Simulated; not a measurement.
**Charge state 0 of V_Li (site 2) in Li3As (P6_3/mmc)**

Aim: the structure, spin and electronic states of V_Li (site 2) in Li3As (P6_3/mmc) with charge 0. The model is a cell of 72 host atoms with 1 Li taken out.

Main program and level: unnamed code; plane-wave PAW DFT, PBEsol and LDA; relaxation and single points of a defect supercell.

## Step 1: The starting structure

The cell holds 71 atoms: 53 Li and 18 As. Its edges and angles: a = 12.987 Å, b = 12.987 Å, c = 7.729 Å, α = 90.0°, β = 90.0°, γ = 120.0°. It derives from Li3As (space group P6_3/mmc). Nearest the centre at fractional (0.667, 0.667, 0.750): As48 at 2.50 Å, As40 at 2.50 Å, As71 at 2.50 Å, Li59 at 2.81 Å, Li62 at 2.81 Å, Li35 at 2.81 Å, Li38 at 2.81 Å, Li66 at 2.81 Å.

As a file:

```xyz
71
Lattice="12.9871 0.0000 0.0000 -6.4935 11.2472 0.0000 0.0000 0.0000 7.7292" Properties=species:S:1:pos:R:3 pbc="T T T"
Li    0.0000    0.0000    1.9323
Li    0.0000    0.0000    5.7969
Li    0.0000    2.4994    4.5188
Li    2.1645    1.2497    0.6542
Li    2.1645    1.2497    3.2104
Li    0.0000    2.4994    7.0750
As    0.0000    2.4994    1.9323
As    2.1645    1.2497    5.7969
Li   -2.1645    3.7491    1.9323
Li   -2.1645    3.7491    5.7969
Li   -2.1645    6.2484    4.5188
Li    0.0000    4.9987    0.6542
Li    0.0000    4.9987    3.2104
Li   -2.1645    6.2484    7.0750
As   -2.1645    6.2484    1.9323
As    0.0000    4.9987    5.7969
Li   -4.3290    7.4981    1.9323
Li   -4.3290    7.4981    5.7969
Li   -4.3290    9.9975    4.5188
Li   -2.1645    8.7478    0.6542
Li   -2.1645    8.7478    3.2104
Li   -4.3290    9.9975    7.0750
As   -4.3290    9.9975    1.9323
As   -2.1645    8.7478    5.7969
Li    4.3290    0.0000    1.9323
Li    4.3290    0.0000    5.7969
Li    4.3290    2.4994    4.5188
Li    6.4935    1.2497    0.6542
Li    6.4935    1.2497    3.2104
Li    4.3290    2.4994    7.0750
As    4.3290    2.4994    1.9323
As    6.4935    1.2497    5.7969
Li    2.1645    3.7491    1.9323
Li    2.1645    3.7491    5.7969
Li    2.1645    6.2484    4.5188
Li    4.3290    4.9987    0.6542
Li    4.3290    4.9987    3.2104
Li    2.1645    6.2484    7.0750
As    2.1645    6.2484    1.9323
As    4.3290    4.9987    5.7969
Li    0.0000    7.4981    1.9323
Li    0.0000    7.4981    5.7969
Li    0.0000    9.9975    4.5188
Li    2.1645    8.7478    0.6542
Li    2.1645    8.7478    3.2104
Li    0.0000    9.9975    7.0750
As    0.0000    9.9975    1.9323
As    2.1645    8.7478    5.7969
Li    8.6581    0.0000    1.9323
Li    8.6581    0.0000    5.7969
Li    8.6581    2.4994    4.5188
Li   10.8226    1.2497    0.6542
Li   10.8226    1.2497    3.2104
Li    8.6581    2.4994    7.0750
As    8.6581    2.4994    1.9323
As   10.8226    1.2497    5.7969
Li    6.4935    3.7491    1.9323
Li    6.4935    3.7491    5.7969
Li    6.4935    6.2484    4.5188
Li    8.6581    4.9987    0.6542
Li    8.6581    4.9987    3.2104
Li    6.4935    6.2484    7.0750
As    6.4935    6.2484    1.9323
As    8.6581    4.9987    5.7969
Li    4.3290    7.4981    1.9323
Li    4.3290    9.9975    4.5188
Li    6.4935    8.7478    0.6542
Li    6.4935    8.7478    3.2104
Li    4.3290    9.9975    7.0750
As    4.3290    9.9975    1.9323
As    6.4935    8.7478    5.7969
```

Known beforehand: the electronic dielectric constant, (7.53, 7.53, 7.64), and the static one, (12.05, 12.05, 12.19), computed on the host (DFPT, PBEsol).

The cell's shortest repeat is 7.7 Å.

The run is spin-polarised, with the moment locked to 1 μB.

## Step 2: Relaxing the atoms, PBEsol

Random displacements of about 0.03 Å break the site symmetry at the start, so that the relaxation can reach a distorted minimum if there is one. Forces are taken at the zone centre alone. The electron count is odd, so at least one spin is unpaired; this run locks the moment at 1 μB.

A first try with fixed occupations did not converge (100 cycles in all, 95 s). This run has a Fermi–Dirac width of 0.01 eV.

Contents of q0_M1.relax_smeared/input.yaml:

```yaml
crystal:
  lattice:
    - [4.32903254, -3.0e-08, 0.0]
    - [-2.16451625, 3.74905217, 0.0]
    - [0.0, 0.0, 7.72919094]
  atoms:
    - { symbol: Li, position: [0.0, 0.0, 0.25] }
    - { symbol: Li, position: [0.0, 0.0, 0.75] }
    - { symbol: Li, position: [0.33333333, 0.66666667, 0.58463474] }
    - { symbol: Li, position: [0.66666667, 0.33333333, 0.08463474] }
    - { symbol: Li, position: [0.66666667, 0.33333333, 0.41536526] }
    - { symbol: Li, position: [0.33333333, 0.66666667, 0.91536526] }
    - { symbol: As, position: [0.33333333, 0.66666667, 0.25] }
    - { symbol: As, position: [0.66666667, 0.33333333, 0.75] }
  supercell: [3, 3, 1]
  defects: [{ vacancy: 65 }]
basis:
  ecutwfc: 420
  xc_grid: 2
hamiltonian:
  xc: pbesol
kpoints:
  mp_grid: { grid: [1, 1, 1] }
magnetization:
  spin_polarized: true
  initial_magnetization: 1
  spin_locking: { lock_magnetization: hard }
scf:
  occupations: { method: fermi_dirac, width: 0.01 }
  max_iter: 100
output:
  forces: true
  charged_corrections:
    epsilon: [7.53, 7.53, 7.64]
    static_epsilon: [12.05, 12.05, 12.19]
relax:
  f_tol: 0.03
  max_steps: 80
  random_displacement: { amplitude: 0.03, seed: 4924 }
checkpoint:
  write: "../q0_M1.relax_smeared.run"
  compress: false
  write_wavefunctions: true
  write_every: 100000
```

Started as:

```bash
> dft run input.yaml --threads 4 --pin off --max-ram 6594MiB --backend cpu --events-out ev --progress --plain --runs-dir out
```

Numbers of over 12 decimals in the logs are rounded to 6 here.

The program printed:

```text
[... repeated set-up lines and file paths are left out, and long positions are rounded to six places ...]
Engine: dft, aarch64-unknown-linux-gnu
Pseudopotentials: kind: paw
Pseudopotential: Li, paw, valence charge 3, recommended cutoff 420 eV (normal), Li.paw
Pseudopotential: As, paw, valence charge 15, recommended cutoff 420 eV (normal), As.paw
Functional definition: PBEsol
  exchange = pbesol_x
  correlation = pbesol_c
Crystal: 71 atoms, lattice volume = 1128.987 Å³
Basis set: ecut = 420 eV, 22093 PW (Γ), exchange–correlation on 180×180×108 points (8 copies of the dense FFT grid, shifted against one another)
Bands: 286, of which v1, the nominal top of the filled ones, is band 215 counted from 1 (214 counted from 0)
Symmetry: 1 space group operations
k-points: 1
Non-local potential: Li, projectors of the file, l = 0: 3, l = 1: 2, l = 2: 1
Non-local potential: As, projectors of the file, l = 0: 2, l = 1: 2, l = 2: 3, l = 3: 1
PAW form: soft (Blöchl's): semilocal exchange-correlation on the pseudo side does not see the compensation charge
PAW frozen core: As, regenerated for the run's functional, and the local potential with it (the file was generated under x = pbe(κ = 0.804, μ = 0.219515), c = pbe(β = 0.066725))
PAW one-centre angular grid: Li, 110 points (default); XC on 64 Gauss nodes
PAW one-centre angular grid: As, 590 points (default); XC on 64 Gauss nodes
Initial density: superposition of atomic densities (chi_scale 0.1, normalization cell, long waves kept (reshape's long-wave potential 0.07 eV rms))
Starting moments: Σ|m| = 1 μB on 71 of 71 sites
Initial wavefunctions: pseudopotential atomic-orbital guess
Functional: x = pbesol(κ = 0.804, μ = 0.123457), c = pbesol(β = 0.046)
iter 1 solved again at ethr=2.19e-3 eV; its pass at ethr=3.10e-3 eV (dr2=9.40e0 eV) is discarded
SCF iter   1: F=—  HF=-97441.147825 eV  |F-HF|=—  |Δ(HF+E_count)|=         —  Δρ=1.42e-2 (↑1.32e-2 ↓1.42e-2)  dr2=9.41e0  dr2_m=3.71e-2  M=1.000 μB ∫|m|=1.006 μB  β_m=0.30  ethr=2.19e-3  ⟨swp⟩=15.0  Hψ=6148  notcnv=0  defer=5
preconditioner: auto → Kerker (q_TF=auto, 2.322 Å⁻¹)  [metal: Δε(μ)=0.008 eV  Ē_g=8.208 eV  σ=0.010 eV  W_gap=0.19  n_scr=232 (ndim 8)  ℏωp=13.2 eV  f_vac=0.000  D(μ)=48.15/eV (n_scr^D=414)]
spin=Collinear: Kerker preconditioning applied to the charge; magnetization (m = ρ↑ − ρ↓) channel mixes plain (no charge-response kernel on spin).
SCF iter   2: F=—  HF=-97440.281743 eV  |F-HF|=—  |Δ(HF+E_count)|=   8.66e-1  Δρ=1.10e-2 (↑1.03e-2 ↓1.10e-2)  dr2=6.70e0  dr2_m=1.89e-2  M=1.000 μB ∫|m|=1.010 μB  β_m=0.53  ethr=2.19e-3  ⟨swp⟩=1.0  Hψ=615  notcnv=0  defer=5
SCF iter   3: F=—  HF=-97438.911606 eV  |F-HF|=—  |Δ(HF+E_count)|=    1.37e0  Δρ=2.35e-3 (↑2.35e-3 ↓2.34e-3)  dr2=7.88e-1  dr2_m=1.36e-4  M=1.000 μB ∫|m|=1.065 μB  β_m=0.72  ethr=1.56e-3  ⟨swp⟩=3.0  Hψ=1015  notcnv=0  defer=9
SCF iter   4: F=—  HF=-97438.783635 eV  |F-HF|=—  |Δ(HF+E_count)|=   1.28e-1  Δρ=1.14e-3 (↑1.05e-3 ↓1.14e-3)  dr2=9.16e-2  dr2_m=3.40e-4  M=1.000 μB ∫|m|=1.085 μB  β_m=0.74  ethr=1.84e-4  ⟨swp⟩=5.5  Hψ=1321  notcnv=0  defer=101
SCF iter   5: F=—  HF=-97438.782931 eV  |F-HF|=—  |Δ(HF+E_count)|=   7.04e-4  Δρ=3.98e-4 (↑3.98e-4 ↓3.98e-4)  dr2=2.69e-2  dr2_m=2.48e-5  M=1.000 μB ∫|m|=1.078 μB  β_m=0.84  ethr=2.14e-5  ⟨swp⟩=4.5  Hψ=775  notcnv=0  defer=127
SCF iter   6: F=—  HF=-97438.783657 eV  |F-HF|=—  |Δ(HF+E_count)|=   7.26e-4  Δρ=1.74e-4 (↑1.68e-4 ↓1.74e-4)  dr2=8.44e-3  dr2_m=3.47e-6  M=1.000 μB ∫|m|=1.077 μB  β_m=0.92  ethr=6.28e-6  ⟨swp⟩=2.5  Hψ=737  notcnv=0  defer=128
SCF iter   7: F=—  HF=-97438.783412 eV  |F-HF|=—  |Δ(HF+E_count)|=   2.45e-4  Δρ=7.09e-5 (↑6.92e-5 ↓7.09e-5)  dr2=2.17e-3  dr2_m=1.20e-6  M=1.000 μB ∫|m|=1.076 μB  β_m=0.96  ethr=1.97e-6  ⟨swp⟩=2.0  Hψ=682  notcnv=0  defer=128
SCF iter   8: F=—  HF=-97438.783307 eV  |F-HF|=—  |Δ(HF+E_count)|=   1.05e-4  Δρ=8.62e-5 (↑3.95e-5 ↓8.62e-5)  dr2=7.70e-4  dr2_m=1.49e-5  M=1.000 μB ∫|m|=1.076 μB  β_m=0.80  ethr=5.06e-7  ⟨swp⟩=2.0  Hψ=754  notcnv=0  defer=128
SCF iter   9: F=—  HF=-97438.783122 eV  |F-HF|=—  |Δ(HF+E_count)|=   1.85e-4  Δρ=2.93e-5 (↑2.85e-5 ↓2.93e-5)  dr2=2.01e-4  dr2_m=2.20e-7  M=1.000 μB ∫|m|=1.077 μB  β_m=0.90  ethr=1.79e-7  ⟨swp⟩=2.0  Hψ=753  notcnv=0  defer=128
SCF iter  10: F=—  HF=-97438.783087 eV  |F-HF|=—  |Δ(HF+E_count)|=   3.52e-5  Δρ=1.18e-5 (↑1.06e-5 ↓1.18e-5)  dr2=2.62e-5  dr2_m=1.30e-7  M=1.000 μB ∫|m|=1.077 μB  β_m=0.95  ethr=4.69e-8  ⟨swp⟩=2.0  Hψ=618  notcnv=0  defer=128
SCF iter  11: F=—  HF=-97438.783084 eV  |F-HF|=—  |Δ(HF+E_count)|=   3.05e-6  Δρ=9.88e-6 (↑4.97e-6 ↓9.88e-6)  dr2=8.64e-6  dr2_m=1.84e-7  M=1.000 μB ∫|m|=1.077 μB  β_m=0.98  ethr=5.24e-9  ⟨swp⟩=3.0  Hψ=1317  notcnv=0
SCF iter  12: F=-97438.783080 eV  HF=-97438.783083 eV  |F-HF|=3.23e-6  |Δ(HF+E_count)|=   3.89e-7  Δρ=4.94e-6 (↑3.18e-6 ↓4.94e-6)  dr2=2.02e-6  dr2_m=4.41e-8  M=1.000 μB ∫|m|=1.077 μB  ethr=2.01e-9  ⟨swp⟩=3.0  Hψ=1298  notcnv=0
SCF 1 converged in 12 iterations: F = -97438.783080 eV  dr2 = 2.02e-6
  greatest PAW one-centre occupation: 1.000 electrons in one spin orbital (limit 2), on the Li atom at site 0 (counted from 0), in its partial waves of l = 0
relax step   1: F+E_penalty+E_count = -97438.78307997 eV  Δ(F+E_penalty+E_count) = +0.000e0 eV  max|allowed force component| = 3.060e-1 eV/Å  Δτ_max = 0.0000 Å  (12 SCF iters, dr2 threshold 2.25e-5 eV, accepted)
[... the SCF cycles and remarks between the steps are left out from here to the last step ...]
relax step   2: F+E_penalty+E_count = -97439.05703658 eV  Δ(F+E_penalty+E_count) = -2.740e-1 eV  max|allowed force component| = 9.939e-2 eV/Å  Δτ_max = 0.1902 Å  (9 SCF iters, dr2 threshold 5.85e-6 eV, accepted)
relax step   3: F+E_penalty+E_count = -97439.11490579 eV  Δ(F+E_penalty+E_count) = -5.787e-2 eV  max|allowed force component| = 3.688e-2 eV/Å  Δτ_max = 0.1273 Å  (11 SCF iters, accepted)
SCF iter   1: F=—  HF=-97439.119968 eV  |F-HF|=—  |Δ(HF+E_count)|=         —  Δρ=3.28e-4 (↑2.99e-4 ↓3.28e-4)  dr2=6.52e-3  dr2_m=1.03e-5  M=1.000 μB ∫|m|=1.078 μB  β_m=0.30  ethr=6.59e-6  ⟨swp⟩=5.0  Hψ=1315  notcnv=0  defer=125
SCF iter   2: F=—  HF=-97439.119424 eV  |F-HF|=—  |Δ(HF+E_count)|=   5.44e-4  Δρ=2.43e-4 (↑2.23e-4 ↓2.43e-4)  dr2=4.29e-3  dr2_m=5.31e-6  M=1.000 μB ∫|m|=1.078 μB  β_m=0.62  ethr=1.52e-6  ⟨swp⟩=1.0  Hψ=658  notcnv=0  defer=125
SCF iter   3: F=—  HF=-97439.118313 eV  |F-HF|=—  |Δ(HF+E_count)|=   1.11e-3  Δρ=4.30e-5 (↑4.09e-5 ↓4.30e-5)  dr2=1.55e-4  dr2_m=1.29e-7  M=1.000 μB ∫|m|=1.078 μB  β_m=0.82  ethr=9.99e-7  ⟨swp⟩=2.0  Hψ=569  notcnv=0  defer=125
SCF iter   4: F=—  HF=-97439.118253 eV  |F-HF|=—  |Δ(HF+E_count)|=   6.01e-5  Δρ=1.10e-5 (↑1.04e-5 ↓1.10e-5)  dr2=2.02e-5  dr2_m=1.97e-8  M=1.000 μB ∫|m|=1.078 μB  β_m=0.80  ethr=3.61e-8  ⟨swp⟩=2.0  Hψ=611  notcnv=0  defer=125
SCF iter   5: F=—  HF=-97439.118412 eV  |F-HF|=—  |Δ(HF+E_count)|=   1.58e-4  Δρ=5.73e-6 (↑5.62e-6 ↓5.73e-6)  dr2=6.63e-6  dr2_m=2.67e-9  M=1.000 μB ∫|m|=1.078 μB  β_m=0.73  ethr=4.71e-9  ⟨swp⟩=2.5  Hψ=771  notcnv=0  defer=125
SCF iter   6: F=—  HF=-97439.118411 eV  |F-HF|=—  |Δ(HF+E_count)|=   1.29e-6  Δρ=3.83e-6 (↑3.80e-6 ↓3.83e-6)  dr2=2.81e-6  dr2_m=1.16e-9  M=1.000 μB ∫|m|=1.078 μB  β_m=0.87  ethr=1.55e-9  ⟨swp⟩=2.0  Hψ=771  notcnv=0  defer=125
SCF iter   7: F=—  HF=-97439.118410 eV  |F-HF|=—  |Δ(HF+E_count)|=   3.24e-7  Δρ=1.26e-6 (↑1.21e-6 ↓1.26e-6)  dr2=6.02e-7  dr2_m=4.86e-10  M=1.000 μB ∫|m|=1.078 μB  β_m=0.93  ethr=6.55e-10  ⟨swp⟩=2.0  Hψ=551  notcnv=0  defer=125
SCF iter   8: F=—  HF=-97439.118410 eV  |F-HF|=—  |Δ(HF+E_count)|=   9.25e-8  Δρ=5.53e-7 (↑5.53e-7 ↓5.47e-7)  dr2=1.21e-7  dr2_m=2.29e-11  M=1.000 μB ∫|m|=1.078 μB  β_m=0.97  ethr=1.40e-10  ⟨swp⟩=2.0  Hψ=548  notcnv=0  defer=125
SCF iter   9: F=-97439.118410 eV  HF=-97439.118410 eV  |F-HF|=3.30e-8  |Δ(HF+E_count)|=   1.45e-8  Δρ=3.54e-7 (↑3.34e-7 ↓3.54e-7)  dr2=2.63e-8  dr2_m=4.51e-11  M=1.000 μB ∫|m|=1.078 μB  ethr=2.33e-11  ⟨swp⟩=3.0  Hψ=1332  notcnv=0
SCF 4 converged in 9 iterations: F = -97439.118410 eV  dr2 = 2.63e-8
relax step   4: F+E_penalty+E_count = -97439.11841011 eV  Δ(F+E_penalty+E_count) = -3.504e-3 eV  max|allowed force component| = 1.681e-2 eV/Å  Δτ_max = 0.0120 Å  (9 SCF iters, accepted)
NSCF: frozen V_eff on 1 k-points
the band table was solved once a step of the walk had ended and its energy, with any forces and stress, was formed, with the checks that follow a solve (2266 applications of the Hamiltonian). They found nothing against the state; [...]
SCF converged after 9 iterations
Stability checked in part: among states of this total moment the steps that led to this state did not find it unstable. No probe was made; neither looks for a lower state of another moment (fixed_total_moment; see scf.lower_state_search)
Magnetization: 1.0000 μB (215.0000 up, 214.0000 down)
Absolute magnetization: 1.0713 μB (∫|ρ↑−ρ↓|, with the PAW one-centre terms)
Spin contamination: 0.0004 ħ² per cell (⟨S²⟩ above its minimum at these occupations)
Per-site moments (μB) at R_I (Å): [(0.00307502, 1.025958), (0.00415578, 1.021177), (-0.000134068, 1.058530), [... 68 left out ...]
Free energy (F): -97439.118410 eV
Harris-Foulkes:  -97439.118410 eV  (|F-HF|=3.30e-8)
Internal energy: -97439.104732 eV  (E = F + TS)
E sigma→0 (E₀):  -97439.111571 eV
Entropy (-TS):   -0.013678 eV (-0.193 meV/atom)
Fermi energy:    4.505480 (↑ 4.706128, ↓ 4.505296) eV
--- Per-component energies (eV) ---
  E_band       = -9525.085049
  E_kinetic    = 3061.255517
  E_local      = -44944.225693  (includes V_loc(G=0)·N_el)
  E_nonlocal   = -13777.327269
  E_hartree    = 22400.132701
  E_xc         = -1996.323699
  E_vxc        = -2180.830239  (∫ρ·V_xc dr)
  E_paw        = -33327.581581  (= ΣΔE_a)
  E_vpaw       = 3515.766916  (= ΣTr[D̂ρ^β])
  E_aug_tail   = 0.000972  (compensation charges beyond the density's cutoff)
  E_ewald      = -28872.431396
  E_core_change = 17.395716  (= ΣΔE_core)
  E_smearing   = -0.013678  (= −TS)
  E_closure    = -0.000000  (closes the sum)
  Σ components = -97439.118410   (vs F -97439.118410, Δ=0.00e0)
--- Forces (eV/Å), atoms counted from 1 ---
  atom   1  Li     0.00231995    -0.00434641     0.00097212
  atom   2  Li     0.00530582    -0.00052518     0.00080997
  [... 32 atoms left out ...]
  atom  35  Li     0.00040935    -0.00115577    -0.00059457
  [... 2 atoms left out ...]
  atom  38  Li     0.00048219     0.00147364    -0.00107343
  [... 1 atom left out ...]
  atom  40  As    -0.00000596     0.01078268     0.00205961
  [... 7 atoms left out ...]
  atom  48  As     0.00955546    -0.00660413    -0.00018428
  [... 10 atoms left out ...]
  atom  59  Li     0.00051023    -0.00162876    -0.00260775
  [... 2 atoms left out ...]
  atom  62  Li     0.00021001     0.00101007     0.00134568
  [... 3 atoms left out ...]
  atom  66  Li    -0.00099409     0.00227657    -0.00148204
  atom  67  Li     0.00536466     0.00305314    -0.00892429
  [... 1 atom left out ...]
  atom  69  Li    -0.00307327    -0.00074842     0.00363500
  [... 1 atom left out ...]
  atom  71  As    -0.00843480    -0.00205229     0.00106150
  max |Σ_I F_I| component: 4.31e-6 eV/Å
--- Band table (eV) ---
  k-point 0 ↑: bands = ["-40.8191", "-40.8174", "-40.8161", "-40.7964", [... 278 left out ...] "10.9950", "10.9977", "11.0355", "11.0611"]
  k-point 0 ↓: bands = ["-40.8200", "-40.8183", "-40.8169", "-40.7973", [... 278 left out ...] "11.0121", "11.0156", "11.0541", "11.0759"]
--- Relaxed structure (4 steps of the walk, 4 accepted, 0 SCFs on fresh bases) ---
  F+E_penalty+E_count = -97439.11841011 eV   max|allowed force component| = 1.681e-2 eV/Å
  atoms:
    - { symbol: Li, position: [0.000590, 0.000319, 0.249952] }
    - { symbol: Li, position: [-0.003002, -0.000258, 0.750369] }
    [... 32 atoms left out ...]
    - { symbol: Li, position: [0.468744, 0.567839, 0.588130] }
    [... 2 atoms left out ...]
    - { symbol: Li, position: [0.469029, 0.567888, 0.911756] }
    [... 1 atom left out ...]
    - { symbol: As, position: [0.553683, 0.440644, 0.749568] }
    [... 7 atoms left out ...]
    - { symbol: As, position: [0.553661, 0.779819, 0.749961] }
    [... 10 atoms left out ...]
    - { symbol: Li, position: [0.766480, 0.567086, 0.587980] }
    [... 2 atoms left out ...]
    - { symbol: Li, position: [0.765868, 0.567486, 0.911686] }
    [... 3 atoms left out ...]
    - { symbol: Li, position: [0.766893, 0.867236, 0.587963] }
    - { symbol: Li, position: [0.893815, 0.780021, 0.084888] }
    [... 1 atom left out ...]
    - { symbol: Li, position: [0.764970, 0.862876, 0.911547] }
    [... 1 atom left out ...]
    - { symbol: As, position: [0.892816, 0.779738, 0.749832] }
```

It took 68 s on 4 threads of Arm Neoverse V2, shared host; peak memory 2.1 GiB.

The steps of the relaxation:

```tsv
step	energy less that of the first step (eV)	largest force component (eV/Å)
1	0.0000	0.3060
2	-0.2740	0.0994
3	-0.3318	0.0369
4	-0.3353	0.0168
```

The atoms that moved most (Å, from the sites as typed, ahead of the random displacement, the mean shift of all atoms taken out):

```tsv
atom	dx	dy	dz	length
Li69	0.003	-0.293	-0.027	0.295
Li38	0.239	0.138	-0.026	0.277
Li35	0.236	0.137	0.029	0.274
Li62	-0.232	0.133	-0.026	0.269
Li59	-0.222	0.129	0.028	0.258
Li66	-0.001	-0.244	0.028	0.246
Li52	0.001	-0.082	-0.032	0.088
Li12	0.070	0.039	-0.023	0.084
```

The largest force component ends at 0.0168 eV/Å, within the tolerance of 0.03 eV/Å. The energy fell by 0.34 eV, counted from the randomly displaced start.

Neighbours of the ideal centre at the end:

```tsv
atom	distance (Å)
Li69	2.536
As40	2.542
As71	2.544
As48	2.544
Li38	2.550
Li35	2.554
Li62	2.557
Li59	2.569
Li66	2.580
```

(Continued in part 2 of 2.)

[Logs are printed without paths, hosts, clocks, repeated set-up lines and the standing remarks that a program may print on its own settings, such as how far it seeks lower states.]

[Hosts, paths, dates, database ids (printed as entryN), source tags and the programs' standing remarks are cut or masked in the printed files.]

[A defect's name tells the site on which it was built; relaxed atoms can leave that site.]

[For some hosts the program warned that the k-mesh of the response run may be too coarse for force constants and the static dielectric constant; such warnings are not shown here.]
